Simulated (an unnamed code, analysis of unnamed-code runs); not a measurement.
## The complex N-V-N in C (Fd-3m) at charge 0

How does the lattice of C (Fd-3m) respond to N-V-N at charge 0, and which states lie at the filling edge? The model is a cell of 64 host atoms with 1 site emptied and 2 N put on sites of the host.

Calculated with the unnamed code; plane-wave PAW DFT, r2SCAN; relaxation and single points of a defect supercell.

## (1) Starting point

The cell holds 63 atoms: 61 C and 2 N. Cell: a = 7.121 Å, b = 7.121 Å, c = 7.121 Å, α = 90.0°, β = 90.0°, γ = 90.0°. It derives from C (space group Fd-3m). Nearest the centre at fractional (0.500, 0.500, 0.500): N23 at 1.54 Å, C38 at 1.54 Å, C60 at 1.54 Å, N16 at 1.54 Å, C28 at 2.52 Å, C27 at 2.52 Å, C19 at 2.52 Å, C12 at 2.52 Å.

The host's dielectric constants go in as inputs: 5.87 for the electrons alone, 5.87 with the ions, from a response run on this crystal (DFPT, PBEsol) at that run's own cell.

The cell's shortest repeat is 7.1 Å.

## (2) Relaxation, r2SCAN

Each atom starts 0.05 Å or so off its site in a random direction: a symmetric start keeps its symmetry, and would miss off-centre moves and Jahn–Teller distortions. Forces are taken at the zone centre alone.

Input file q0.relax_smeared/input.yaml:

```yaml
crystal:
  lattice:
    - [7.1205178, 0.0, 0.0]
    - [0.0, 7.1205178, 0.0]
    - [0.0, 0.0, 7.1205178]
  atoms:
    - { symbol: C, position: [0.0, 0.0, 0.0] }
    - { symbol: C, position: [0.0, 0.25, 0.25] }
    - { symbol: C, position: [0.25, 0.0, 0.25] }
    - { symbol: C, position: [0.25, 0.25, 0.0] }
    - { symbol: C, position: [0.125, 0.125, 0.125] }
    - { symbol: C, position: [0.125, 0.375, 0.375] }
    - { symbol: C, position: [0.375, 0.125, 0.375] }
    - { symbol: C, position: [0.375, 0.375, 0.125] }
    - { symbol: C, position: [0.0, 0.0, 0.5] }
    - { symbol: C, position: [0.0, 0.25, 0.75] }
    - { symbol: C, position: [0.25, 0.0, 0.75] }
    - { symbol: C, position: [0.25, 0.25, 0.5] }
    - { symbol: C, position: [0.125, 0.125, 0.625] }
    - { symbol: C, position: [0.125, 0.375, 0.875] }
    - { symbol: C, position: [0.375, 0.125, 0.875] }
    - { symbol: "N", position: [0.375, 0.375, 0.625] }
    - { symbol: C, position: [0.0, 0.5, 0.0] }
    - { symbol: C, position: [0.0, 0.75, 0.25] }
    - { symbol: C, position: [0.25, 0.5, 0.25] }
    - { symbol: C, position: [0.25, 0.75, 0.0] }
    - { symbol: C, position: [0.125, 0.625, 0.125] }
    - { symbol: C, position: [0.125, 0.875, 0.375] }
    - { symbol: "N", position: [0.375, 0.625, 0.375] }
    - { symbol: C, position: [0.375, 0.875, 0.125] }
    - { symbol: C, position: [0.0, 0.5, 0.5] }
    - { symbol: C, position: [0.0, 0.75, 0.75] }
    - { symbol: C, position: [0.25, 0.5, 0.75] }
    - { symbol: C, position: [0.25, 0.75, 0.5] }
    - { symbol: C, position: [0.125, 0.625, 0.625] }
    - { symbol: C, position: [0.125, 0.875, 0.875] }
    - { symbol: C, position: [0.375, 0.625, 0.875] }
    - { symbol: C, position: [0.375, 0.875, 0.625] }
    - { symbol: C, position: [0.5, 0.0, 0.0] }
    - { symbol: C, position: [0.5, 0.25, 0.25] }
    - { symbol: C, position: [0.75, 0.0, 0.25] }
    - { symbol: C, position: [0.75, 0.25, 0.0] }
    - { symbol: C, position: [0.625, 0.125, 0.125] }
    - { symbol: C, position: [0.625, 0.375, 0.375] }
    - { symbol: C, position: [0.875, 0.125, 0.375] }
    - { symbol: C, position: [0.875, 0.375, 0.125] }
    - { symbol: C, position: [0.5, 0.0, 0.5] }
    - { symbol: C, position: [0.5, 0.25, 0.75] }
    - { symbol: C, position: [0.75, 0.0, 0.75] }
    - { symbol: C, position: [0.75, 0.25, 0.5] }
    - { symbol: C, position: [0.625, 0.125, 0.625] }
    - { symbol: C, position: [0.625, 0.375, 0.875] }
    - { symbol: C, position: [0.875, 0.125, 0.875] }
    - { symbol: C, position: [0.875, 0.375, 0.625] }
    - { symbol: C, position: [0.5, 0.5, 0.0] }
    - { symbol: C, position: [0.5, 0.75, 0.25] }
    - { symbol: C, position: [0.75, 0.5, 0.25] }
    - { symbol: C, position: [0.75, 0.75, 0.0] }
    - { symbol: C, position: [0.625, 0.625, 0.125] }
    - { symbol: C, position: [0.625, 0.875, 0.375] }
    - { symbol: C, position: [0.875, 0.625, 0.375] }
    - { symbol: C, position: [0.875, 0.875, 0.125] }
    - { symbol: C, position: [0.5, 0.75, 0.75] }
    - { symbol: C, position: [0.75, 0.5, 0.75] }
    - { symbol: C, position: [0.75, 0.75, 0.5] }
    - { symbol: C, position: [0.625, 0.625, 0.625] }
    - { symbol: C, position: [0.625, 0.875, 0.875] }
    - { symbol: C, position: [0.875, 0.625, 0.875] }
    - { symbol: C, position: [0.875, 0.875, 0.625] }
  host:
    repeats: [2, 2, 2]
    atoms:
      - { symbol: C, position: [0.0, 0.0, 0.0] }
      - { symbol: C, position: [0.0, 0.5, 0.5] }
      # ... 6 more atoms of the perfect host
basis:
  ecutwfc: 500
  xc_grid: 2
hamiltonian:
  xc: r2scan
kpoints:
  mp_grid: { grid: [1, 1, 1] }
scf:
  occupations: { method: fermi_dirac, width: 0.01 }
  max_iter: 80
output:
  forces: true
  charged_corrections:
    epsilon: 5.87
    static_epsilon: 5.87
    defect_position: [0.5, 0.5, 0.5]
relax:
  f_tol: 0.01
  max_steps: 80
  random_displacement: { amplitude: 0.05, seed: 5789 }
checkpoint:
  write: "../q0.relax_smeared.run"
  compress: false
  write_wavefunctions: true
  write_every: 100000
```

Launch:

```bash
dft run input.yaml --threads 4 --pin off --max-ram 8478MiB --backend cpu --events-out ev --progress --plain --runs-dir out
```

Numbers of over 12 decimals in the logs are rounded to 6 here.

Log:

```text
[... repeated set-up lines and file paths are left out, and long positions are rounded to six places ...]
Engine: dft, aarch64-unknown-linux-gnu
Pseudopotentials: kind: paw
Pseudopotential: C, paw, valence charge 4, recommended cutoff 500 eV (meta_gga), C.paw
Pseudopotential: N, paw, valence charge 5, recommended cutoff 500 eV (meta_gga), N.paw
Functional definition: r2SCAN
  parameter k0 = 0.174
  parameter k1 = 0.065
  parameter a1 = 4.9479
  exchange = r2scan_x(k0 = k0, k1 = k1, a1 = a1)
  correlation = r2scan_c
Crystal: 63 atoms, lattice volume = 361.023 Å³
Basis set: ecut = 500 eV, 9093 PW (Γ), exchange–correlation on 108×108×108 points (8 copies of the dense FFT grid, shifted against one another)
Bands: 190, of which v1, the nominal top of the filled ones, is band 127 counted from 1 (126 counted from 0)
Symmetry: 1 space group operations
k-points: 1
Non-local potential: C, projectors of the file, l = 0: 2, l = 1: 2, l = 2: 1
Non-local potential: N, projectors of the file, l = 0: 2, l = 1: 2, l = 2: 1
PAW form: soft (Blöchl's): semilocal exchange-correlation on the pseudo side does not see the compensation charge
PAW frozen core: C, regenerated for the run's functional (the file was generated under x = pbe(κ = 0.804, μ = 0.219515), c = pbe(β = 0.066725))
PAW frozen core: N, regenerated for the run's functional (the file was generated under x = pbe(κ = 0.804, μ = 0.219515), c = pbe(β = 0.066725))
PAW one-centre angular grid: C, 302 points (default); XC on 239 of its mesh's 2573 points in the sphere
PAW one-centre angular grid: N, 302 points (default); XC on 160 Gauss nodes
Initial density: superposition of atomic densities (neutral atoms: chi_scale 0, normalization atom), corrected by the library's trained network
Initial wavefunctions: pseudopotential atomic-orbital guess
Functional: x = r2scan, c = r2scan; τ floored in thin density (d = 2e-4 eV/Å³)
SCF iter   1: F=—  HF=-16097.300466 eV  |F-HF|=—  |Δ(HF+E_count)|=         —  Δρ=1.49e-2  dr2=9.89e-1  dr2_τ=1.24e1  ethr=1.77e-3  ⟨swp⟩=7.0  Hψ=820  notcnv=0  defer=26
preconditioner: auto → Resta (q_TF=auto, 2.573 Å⁻¹)  ε∞=4.0  [insulator: Δε(μ)=1.170 eV  Ē_g=17.901 eV  σ=0.010 eV  W_gap=1.00  n_scr=92 (ndim 8)  ℏωp=31.1 eV  f_vac=0.000  D(μ)=0.00/eV (n_scr^D=0)  ε∞_Penn≈4.0]
SCF iter   2: F=—  HF=-16098.954975 eV  |F-HF|=—  |Δ(HF+E_count)|=    1.65e0  Δρ=8.08e-3  dr2=1.17e-1  dr2_τ=1.41e-2  ethr=3.89e-4  ⟨swp⟩=3.0  Hψ=350  notcnv=0  defer=56
SCF iter   3: F=—  HF=-16098.949518 eV  |F-HF|=—  |Δ(HF+E_count)|=   5.46e-3  Δρ=3.14e-3  dr2=1.65e-2  dr2_τ=1.98e-3  ethr=4.62e-5  ⟨swp⟩=2.0  Hψ=190  notcnv=0  defer=56
SCF iter   4: F=—  HF=-16098.950633 eV  |F-HF|=—  |Δ(HF+E_count)|=   1.11e-3  Δρ=1.52e-3  dr2=1.25e-2  dr2_τ=1.03e-3  ethr=6.49e-6  ⟨swp⟩=3.0  Hψ=226  notcnv=0  defer=56
SCF iter   5: F=—  HF=-16098.949470 eV  |F-HF|=—  |Δ(HF+E_count)|=   1.16e-3  Δρ=4.24e-4  dr2=7.53e-4  dr2_τ=8.99e-5  ethr=4.91e-6  ⟨swp⟩=2.0  Hψ=222  notcnv=0  defer=56
SCF iter   6: F=—  HF=-16098.949371 eV  |F-HF|=—  |Δ(HF+E_count)|=   9.92e-5  Δρ=1.21e-4  dr2=3.51e-5  dr2_τ=3.44e-6  ethr=2.96e-7  ⟨swp⟩=2.0  Hψ=191  notcnv=0  defer=56
SCF iter   7: F=-16098.949386 eV  HF=-16098.949386 eV  |F-HF|=9.82e-11  |Δ(HF+E_count)|=   1.53e-5  Δρ=2.78e-5  dr2=1.67e-6  dr2_τ=4.21e-7  ethr=9.84e-10  ⟨swp⟩=3.0  Hψ=638  notcnv=0
SCF 1 converged in 7 iterations: F = -16098.949386 eV  dr2 = 1.67e-6
  greatest PAW one-centre occupation: 0.801 electrons in one spin orbital (limit 2), on the N atom at site 22 (counted from 0), in its partial waves of l = 0
relax step   1: F+E_penalty+E_count = -16098.94938620 eV  Δ(F+E_penalty+E_count) = +0.000e0 eV  max|allowed force component| = 3.161e0 eV/Å  Δτ_max = 0.0000 Å  (7 SCF iters, dr2 threshold 2.50e-6 eV, accepted)
[... the SCF cycles and remarks between the steps are left out from here to the last step ...]
relax step   2: F+E_penalty+E_count = -16102.78715277 eV  Δ(F+E_penalty+E_count) = -3.838e0 eV  max|allowed force component| = 1.908e0 eV/Å  Δτ_max = 0.1372 Å  (6 SCF iters, dr2 threshold 1.00e-4 eV, accepted)
relax step   3: F+E_penalty+E_count = -16103.58790922 eV  Δ(F+E_penalty+E_count) = -8.008e-1 eV  max|allowed force component| = 9.013e-1 eV/Å  Δτ_max = 0.0707 Å  (6 SCF iters, dr2 threshold 1.00e-4 eV, accepted)
relax step   4: F+E_penalty+E_count = -16103.65394087 eV  Δ(F+E_penalty+E_count) = -6.603e-2 eV  max|allowed force component| = 3.187e-1 eV/Å  Δτ_max = 0.0282 Å  (5 SCF iters, dr2 threshold 1.00e-4 eV, accepted)
relax step   5: F+E_penalty+E_count = -16103.66859786 eV  Δ(F+E_penalty+E_count) = -1.466e-2 eV  max|allowed force component| = 5.010e-2 eV/Å  Δτ_max = 0.0182 Å  (5 SCF iters, dr2 threshold 1.27e-5 eV, accepted)
relax step   6: F+E_penalty+E_count = -16103.66897717 eV  Δ(F+E_penalty+E_count) = -3.793e-4 eV  max|allowed force component| = 2.025e-2 eV/Å  Δτ_max = 0.0024 Å  (5 SCF iters, dr2 threshold 1.57e-7 eV, accepted)
SCF iter   1: F=—  HF=-16103.669071 eV  |F-HF|=—  |Δ(HF+E_count)|=         —  Δρ=1.50e-4  dr2=5.78e-5  dr2_τ=7.99e-5  ethr=2.06e-7  ⟨swp⟩=5.0  Hψ=447  notcnv=0  defer=56
SCF iter   2: F=—  HF=-16103.669035 eV  |F-HF|=—  |Δ(HF+E_count)|=   3.56e-5  Δρ=7.52e-5  dr2=1.25e-5  dr2_τ=5.58e-7  ethr=2.27e-8  ⟨swp⟩=2.0  Hψ=303  notcnv=0  defer=56
SCF iter   3: F=—  HF=-16103.669034 eV  |F-HF|=—  |Δ(HF+E_count)|=   9.39e-7  Δρ=4.27e-5  dr2=9.97e-6  dr2_τ=9.02e-7  ethr=4.91e-9  ⟨swp⟩=2.0  Hψ=244  notcnv=0  defer=56
SCF iter   4: F=—  HF=-16103.669033 eV  |F-HF|=—  |Δ(HF+E_count)|=   9.98e-7  Δρ=9.32e-6  dr2=1.98e-7  dr2_τ=2.70e-8  ethr=3.93e-9  ⟨swp⟩=2.0  Hψ=218  notcnv=0  defer=56
SCF iter   5: F=-16103.669033 eV  HF=-16103.669033 eV  |F-HF|=6.55e-9  |Δ(HF+E_count)|=   4.81e-8  Δρ=2.91e-6  dr2=1.33e-8  dr2_τ=1.10e-9  ethr=3.94e-11  ⟨swp⟩=4.0  Hψ=497  notcnv=0
SCF 7 converged in 5 iterations: F = -16103.669033 eV  dr2 = 1.33e-8
relax step   7: F+E_penalty+E_count = -16103.66903316 eV  Δ(F+E_penalty+E_count) = -5.599e-5 eV  max|allowed force component| = 3.179e-3 eV/Å  Δτ_max = 0.0018 Å  (5 SCF iters, accepted)
NSCF: frozen V_eff on 1 k-points
the band table was solved once a step of the walk had ended and its energy, with any forces and stress, was formed, with the checks that follow a solve (986 applications of the Hamiltonian). They found nothing against the state; [...]
iter 1 solved again at ethr=5.23e-12 eV; its pass at ethr=3.10e-3 eV (dr2=1.33e-8 eV) is discarded
SCF iter   1: F=—  HF=-16103.669033 eV  |F-HF|=—  |Δ(HF+E_count)|=         —  Δρ=2.91e-6  dr2=1.33e-8  dr2_τ=1.09e-9  ethr=5.23e-12  ⟨swp⟩=1.0  Hψ=529  notcnv=0
SCF iter   2: F=-16103.669033 eV  HF=-16103.669033 eV  |F-HF|=2.92e-9  |Δ(HF+E_count)|=   4.86e-9  Δρ=1.73e-6  dr2=4.73e-9  dr2_τ=1.85e-10  ethr=5.23e-12  ⟨swp⟩=3.0  Hψ=370  notcnv=0
SCF 8 converged in 2 iterations: F = -16103.669033 eV  dr2 = 4.73e-9
NSCF: frozen V_eff on 1 k-points
the band table was solved once a step of the walk had ended and its energy, with any forces and stress, was formed, with the checks that follow a solve (686 applications of the Hamiltonian). They found nothing against the state; [...]
SCF converged after 2 iterations
Free energy (F): -16103.669033 eV
Harris-Foulkes:  -16103.669033 eV  (|F-HF|=2.92e-9)
Internal energy: -16103.669033 eV  (E = F + TS)
E sigma→0 (E₀):  -16103.669033 eV
Fermi energy:    14.685388 eV
--- Per-component energies (eV) ---
  E_band       = 904.565679
  E_kinetic    = 5902.571732
  E_local      = -4216.542892  (includes V_loc(G=0)·N_el)
  E_nonlocal   = 1692.197937
  E_hartree    = 976.253480
  E_xc         = -3039.786438
  E_vxc        = -4205.396473  (∫ρ·V_xc dr)
  E_paw        = -6404.721309  (= ΣΔE_a)
  E_vpaw       = -444.133950  (= ΣTr[D̂ρ^β])
  E_aug_tail   = 0.000303  (compensation charges beyond the density's cutoff)
  E_vtau       = 223.362042  (kinetic-family band-sum trace: ∫τ·v_τ [+ j·A + Jᵃ·Aᵃ] dr)
  E_ewald      = -11012.071519
  E_core_change = -1.570327  (= ΣΔE_core)
  E_smearing   = -0.000000  (= −TS)
  E_closure    = -0.000000  (closes the sum)
  Σ components = -16103.669033   (vs F -16103.669033, Δ=0.00e0)
--- Forces (eV/Å), atoms counted from 1 ---
  atom   1  C     -0.00320002    -0.00001082    -0.00004201
  atom   2  C      0.00017832    -0.00061927    -0.00012940
  [... 9 atoms left out ...]
  atom  12  C     -0.00097775    -0.00204667     0.00054596
  [... 3 atoms left out ...]
  atom  16  N      0.00194650    -0.00071461     0.00058009
  [... 2 atoms left out ...]
  atom  19  C     -0.00049698     0.00072282    -0.00168451
  [... 3 atoms left out ...]
  atom  23  N      0.00182203     0.00050307    -0.00065919
  [... 3 atoms left out ...]
  atom  27  C     -0.00039211    -0.00039654     0.00178440
  atom  28  C     -0.00087942     0.00190749    -0.00057057
  [... 9 atoms left out ...]
  atom  38  C      0.00193102    -0.00114105    -0.00073435
  [... 3 atoms left out ...]
  atom  42  C     -0.00100902     0.00112682    -0.00147269
  [... 7 atoms left out ...]
  atom  50  C     -0.00096905    -0.00161983     0.00095157
  [... 9 atoms left out ...]
  atom  60  C      0.00114818     0.00009214     0.00036274
  [... 3 atoms left out ...]
  max |Σ_I F_I| component: 1.21e-3 eV/Å
--- Band table (eV) ---
  k-point 0: bands = ["-9.8300", "-8.2244", "-7.8990", "-7.3311", [... 182 left out ...] "24.2537", "24.3452", "24.3581", "24.3722"]
--- Relaxed structure (7 steps of the walk, 7 accepted, 0 SCFs on fresh bases) ---
  F+E_penalty+E_count = -16103.66903316 eV   max|allowed force component| = 3.179e-3 eV/Å
  atoms:
    - { symbol: C, position: [-8.6272759342586e-5, -0.000369, 0.000325] }
    - { symbol: C, position: [0.001256, 0.250468, 0.251161] }
    [... 9 atoms left out ...]
    - { symbol: C, position: [0.249828, 0.250090, 0.506682] }
    [... 3 atoms left out ...]
    - { symbol: N, position: [0.363235, 0.362457, 0.637501] }
    [... 2 atoms left out ...]
    - { symbol: C, position: [0.249826, 0.505988, 0.250782] }
    [... 3 atoms left out ...]
    - { symbol: N, position: [0.363237, 0.636805, 0.363153] }
    [... 3 atoms left out ...]
    - { symbol: C, position: [0.249826, 0.493274, 0.749868] }
    - { symbol: C, position: [0.249828, 0.749173, 0.493970] }
    [... 9 atoms left out ...]
    - { symbol: C, position: [0.639069, 0.370919, 0.371612] }
    [... 3 atoms left out ...]
    - { symbol: C, position: [0.494099, 0.249602, 0.750356] }
    [... 7 atoms left out ...]
    - { symbol: C, position: [0.494099, 0.749663, 0.250297] }
    [... 9 atoms left out ...]
    - { symbol: C, position: [0.639076, 0.628350, 0.629042] }
    [... 3 atoms left out ...]
```

It took 54 s on 4 threads of Arm Neoverse V2, shared host; peak memory 0.64 GiB.

Relaxation path:

```csv
step,energy less that of the first step (eV),largest force component (eV/Å)
1,0.0000,3.1609
2,-3.8378,1.9081
3,-4.6385,0.9013
4,-4.7046,0.3187
5,-4.7192,0.0501
6,-4.7196,0.0203
7,-4.7196,0.0032
```

The atoms that moved most (Å, from the sites as typed, ahead of the random displacement, the mean shift of all atoms taken out):

```csv
atom,dx,dy,dz,length
N16,-0.083,-0.087,0.087,0.148
N23,-0.083,0.087,-0.087,0.148
C60,0.101,0.026,0.026,0.107
C38,0.101,-0.026,-0.026,0.107
C57,-0.002,-0.053,-0.053,0.075
C34,-0.002,0.053,0.053,0.075
C27,-0.001,-0.045,-0.003,0.045
C19,-0.001,0.045,0.003,0.045
```

The largest force component ends at 0.0032 eV/Å, within the tolerance of 0.01 eV/Å. The energy fell by 4.72 eV, counted from the randomly displaced start.

The atoms nearest to the centre after the run:

```
atom  distance (Å)
 C60         1.631
 C38         1.631
 N23         1.687
 N16         1.693
 C57         2.442
 C34         2.442
 C59         2.504
 C51         2.504
 C58         2.508
 C44         2.508
 C28         2.515
 C50         2.515
 C19         2.515
 C27         2.518
 C12         2.518
 C42         2.522
```

(Part 1 of 2 ends here.)

[Logs are printed without paths, hosts, clocks, repeated set-up lines and the standing remarks that a program may print on its own settings, such as how far it seeks lower states.]

[Hosts, paths, dates, database ids (printed as entryN), source tags and the programs' standing remarks are cut or masked in the printed files.]

[A defect's name tells the site on which it was built; relaxed atoms can leave that site.]

[For some hosts the program warned that the k-mesh of the response run may be too coarse for force constants and the static dielectric constant; such warnings are not shown here.]
